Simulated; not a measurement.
# Magnetic state of MnPd from several starts

Aim: find out whether MnPd carries moments, and which collinear order costs least.

Main program and level: unnamed code; PBEsol; plane-wave spin-polarised DFT, collinear, default PAW files, self-consistent single point.

Most raw output is cut from this account.

**1. Starting point**

It takes space group P4/mmm (No. 123, tetragonal). The conventional cell has a = 2.877 Å, b = 2.877 Å, c = 3.585 Å, α = 90.00°, β = 90.00°, γ = 90.00°. Mn has 8 Pd at 2.71 Å and 4 Mn at 2.88 Å nearest. Pd has 8 Mn at 2.71 Å and 4 Pd at 2.88 Å nearest. Farther neighbours are not listed.

**2. Start 1: ferro +**

The first start has every moment pointing the same way.

input.yaml

```yaml
crystal:
  lattice:
    - [2.877, 0.0, 0.0]
    - [0.0, 2.877, 0.0]
    - [0.0, 0.0, 3.585]
  atoms:
    - { symbol: Mn, position: [0.0, 0.0, 0.0], spin: 3.5 }
    - { symbol: Pd, position: [0.5, 0.5, 0.5] }
magnetization:
  spin_polarized: true
kpoints:
  mp_grid: { grid: [14, 14, 10] }
hamiltonian:
  xc: pbesol
scf:
  occupations: { method: fermi_dirac, width: 0.1 }
  lower_state_search: "off"
checkpoint:
  write: ground.run
  compress: false
  write_wavefunctions: false
  write_every: 100000
```

The run is started by

```bash
$ dft run input.yaml --threads 4 --pin off --max-ram 8192MiB --backend cpu --events-out ev --progress --plain --runs-dir out
```

Elapsed: 5.4 s, on 4 threads of Arm Neoverse V1, shared host; peak memory 0.47 GiB.

Site moment by atom:

```csv
atom,site moment (μB)
Mn1,3.86
Pd2,0.36
```

The run ends ferromagnetic, with moments up to 3.86 μB.

**3. Order 2, typed as antiferro q=(1/2,1/2,1/2) +−**

Wavevectors q are in fractions of the reciprocal vectors of the first cell as typed.

Opposed moments come next.

The cell is doubled to 4 atoms to hold this order.

input.yaml, the sections that differ from step 2:

```yaml
crystal:
  lattice:
    - [5.754, 0.0, 0.0]
    - [2.877, 2.877, 0.0]
    - [2.877, 0.0, 3.585]
  atoms:
    - { symbol: Mn, position: [0.0, 0.0, 0.0], spin: 3.5 }
    - { symbol: Mn, position: [0.5, 0.0, 0.0], spin: -3.5 }
    - { symbol: Pd, position: [0.75, 0.5, 0.5] }
    - { symbol: Pd, position: [0.25, 0.5, 0.5] }
kpoints:
  mp_grid: { grid: [13, 13, 13] }
# magnetization, hamiltonian, scf, checkpoint: as in step 2
```

It took 7.5 s on 4 threads; peak memory 0.81 GiB.

Site moment by atom:

```csv
atom,site moment (μB)
Mn1,3.80
Mn2,-3.80
Pd3,0.00
Pd4,0.00
```

The run ends antiferromagnetic, with moments up to 3.80 μB, 89.0 meV an atom below the first run in free energy.

**4. Start 3: antiferro q=(1/2,1/2,0) +−**

A self-consistent run from these starting moments shows which magnetic state they lead to.

This order needs a doubled cell of 4 atoms.

This run holds the same structure in another cell (c 4.597 → 3.585 Å, α 63.7 → 90.0°, β 51.3 → 90.0°).

input.yaml, the sections that differ from step 3:

```yaml
crystal:
  lattice:
    - [5.754, 0.0, 0.0]
    - [2.877, 2.877, 0.0]
    - [0.0, 0.0, 3.585]
  atoms:
    - { symbol: Mn, position: [0.0, 0.0, 0.0], spin: 3.5 }
    - { symbol: Mn, position: [0.5, 0.0, 0.0], spin: -3.5 }
    - { symbol: Pd, position: [0.0, 0.5, 0.5] }
    - { symbol: Pd, position: [0.5, 0.5, 0.5] }
kpoints:
  mp_grid: { grid: [7, 14, 10] }
# magnetization, hamiltonian, scf, checkpoint: as in step 3
```

Wall time 5.8 s (4 threads); peak memory 0.63 GiB; 20 s of CPU time.

Site moment by atom:

```csv
atom,site moment (μB)
Mn1,3.81
Mn2,-3.81
Pd3,0.00
Pd4,0.00
```

The run ends antiferromagnetic, with moments up to 3.81 μB, 137 meV an atom below the first run in free energy.

**5. Start 4: antiferro q=(0,1/2,1/2) +−**

The cell is doubled to 4 atoms to hold this order.

This run holds the same structure in another cell (a 5.754 → 2.877 Å, b 4.069 → 5.754 Å, c 3.585 → 4.597 Å, α 90.0 → 51.3°, γ 45.0 → 90.0°).

input.yaml, the sections that differ from step 4:

```yaml
crystal:
  lattice:
    - [2.877, 0.0, 0.0]
    - [0.0, 5.754, 0.0]
    - [0.0, 2.877, 3.585]
  atoms:
    - { symbol: Mn, position: [0.0, 0.0, 0.0], spin: 3.5 }
    - { symbol: Mn, position: [0.0, 0.5, 0.0], spin: -3.5 }
    - { symbol: Pd, position: [0.5, 0.0, 0.5] }
    - { symbol: Pd, position: [0.5, 0.5, 0.5] }
kpoints:
  mp_grid: { grid: [13, 10, 10] }
# magnetization, hamiltonian, scf, checkpoint: as in step 4
```

It took 9.3 s on 4 threads; peak memory 0.84 GiB; 36 s of CPU time.

The run ends antiferromagnetic, with moments up to 3.83 μB, 11.5 meV an atom below the first run in free energy.

**6. Start 5: antiferro q=(0,1/2,0) +−**

The cell is doubled to 4 atoms to hold this order.

This run holds the same structure in another cell (c 4.597 → 3.585 Å, α 51.3 → 90.0°).

input.yaml, the sections that differ from step 5:

```yaml
crystal:
  lattice:
    - [2.877, 0.0, 0.0]
    - [0.0, 5.754, 0.0]
    - [0.0, 0.0, 3.585]
  atoms:
    - { symbol: Mn, position: [0.0, 0.0, 0.0], spin: 3.5 }
    - { symbol: Mn, position: [0.0, 0.5, 0.0], spin: -3.5 }
    - { symbol: Pd, position: [0.5, 0.25, 0.5] }
    - { symbol: Pd, position: [0.5, 0.75, 0.5] }
kpoints:
  mp_grid: { grid: [14, 7, 10] }
# magnetization, hamiltonian, scf, checkpoint: as in step 5
```

Elapsed: 7.8 s, on 4 threads; peak memory 0.78 GiB; 30 s of CPU time.

The run ends antiferromagnetic, with moments up to 3.82 μB, 63.3 meV an atom below the first run in free energy.

**7. Order 6, typed as antiferro q=(0,0,1/2) +−**

The cell is doubled to 4 atoms to hold this order.

This run holds the same structure in another cell (b 5.754 → 2.877 Å, c 3.585 → 7.170 Å).

input.yaml, the sections that differ from step 6:

```yaml
crystal:
  lattice:
    - [2.877, 0.0, 0.0]
    - [0.0, 2.877, 0.0]
    - [0.0, 0.0, 7.17]
  atoms:
    - { symbol: Mn, position: [0.0, 0.0, 0.0], spin: 3.5 }
    - { symbol: Mn, position: [0.0, 0.0, 0.5], spin: -3.5 }
    - { symbol: Pd, position: [0.5, 0.5, 0.25] }
    - { symbol: Pd, position: [0.5, 0.5, 0.75] }
kpoints:
  mp_grid: { grid: [14, 14, 5] }
# magnetization, hamiltonian, scf, checkpoint: as in step 6
```

The job ended after 4.4 s (4 threads; peak memory 0.59 GiB).

The run ends antiferromagnetic, with moments up to 3.85 μB, 5.49 meV an atom above the first run in free energy.

**8. Energies of the orders**

Lowest of the starts tried; no proof of the ground state. Ranking, by row:

```csv
typed order,final state,order kept,energy over the lowest (meV an atom),energy (meV a magnetic atom),largest moment (μB),net moment (μB a cell),atoms
"antiferro q=(1/2,1/2,0) +-",antiferromagnetic,yes,0,0,3.813,0,4
"antiferro q=(1/2,1/2,1/2) +-",antiferromagnetic,yes,47.66,95.31,3.797,0,4
"antiferro q=(0,1/2,0) +-",antiferromagnetic,yes,73.42,146.8,3.816,0,4
"antiferro q=(0,1/2,1/2) +-",antiferromagnetic,yes,125.2,250.4,3.828,0,4
ferro +,ferromagnetic,yes,136.7,273.3,3.863,4.343,2
"antiferro q=(0,0,1/2) +-",antiferromagnetic,yes,142.2,284.3,3.852,0,4
```

**9. Check by the couplings**

Couplings from a run on the lowest state (constrained moments), the nearest shells, then any above a tenth of the largest J:

```csv
pair,distance (Å),mean J (meV),range within the shell (meV)
Mn–Mn,2.88,-23.3,0
Mn–Mn,3.58,12.4,0
Mn–Mn,4.07,3.46,0
Mn–Mn,4.60,-2.78,0
Mn–Mn,5.42,-2.60,0
Mn–Mn,5.75,2.69,0
Mn–Mn,6.43,0.0595,0
Mn–Mn,6.78,0.707,0
```

With E = −Σ J e·e over ordered pairs, summed pair by pair out to 11.13 Å, the orders cost (meV a magnetic atom):

```csv
typed order,self-consistent,from the couplings
"antiferro q=(1/2,1/2,0) +-",0.0,0.0
"antiferro q=(1/2,1/2,1/2) +-",95.3,70.8
"antiferro q=(0,1/2,0) +-",146.8,112.6
"antiferro q=(0,1/2,1/2) +-",250.4,209.5
ferro +,273.3,240.8
"antiferro q=(0,0,1/2) +-",284.3,213.2
```

**10. What came out**

- lowest state found: antiferromagnetic (typed antiferro q=(1/2,1/2,0) +−)
- largest site moment in that state: 3.81 μB
- net moment a cell in that state: 0 μB
- next state: antiferromagnetic, 95.3 meV a magnetic atom higher

**Reading.** Of the runs that finished, the antiferromagnetic state from the start «antiferro q=(1/2,1/2,0) +−» lies lowest, with moments up to 3.81 μB, 95 meV a magnetic atom below the next, another antiferromagnetic state. The moments on Mn change by no more than 2 % between the orders, so they keep their size. The couplings rank the orders otherwise than the self-consistent runs; why was not tested.

**Limits.** The k meshes of the cells are not all equivalent, which blurs small differences. Only free energies at a smearing of 0.1 eV are compared; with states at the Fermi level the differences shift at zero width. Only 6 distinct end states were reached, which is no proof of the ground state: further patterns and wavevectors are not in the ranking. The cell is a database entry; whether it is the phase that this substance takes at low temperature was not checked, so the results belong to this structure alone. The program's own search for lower states was off in the run that this rests on.

[Logs and program files are shortened in this print: banners, set-up blocks, solver, clock and traceback lines can be left out without a mark of their own.]

[Logs are printed without paths, hosts, clocks, repeated set-up lines and the standing remarks that a program may print on its own settings, such as how far it seeks lower states.]

[Hosts, paths, dates, database ids (printed as entryN), source tags and the programs' standing remarks are cut or masked in the printed files.]

[Where a cell is said to come from a database of computed structures, the database is the Materials Project.]
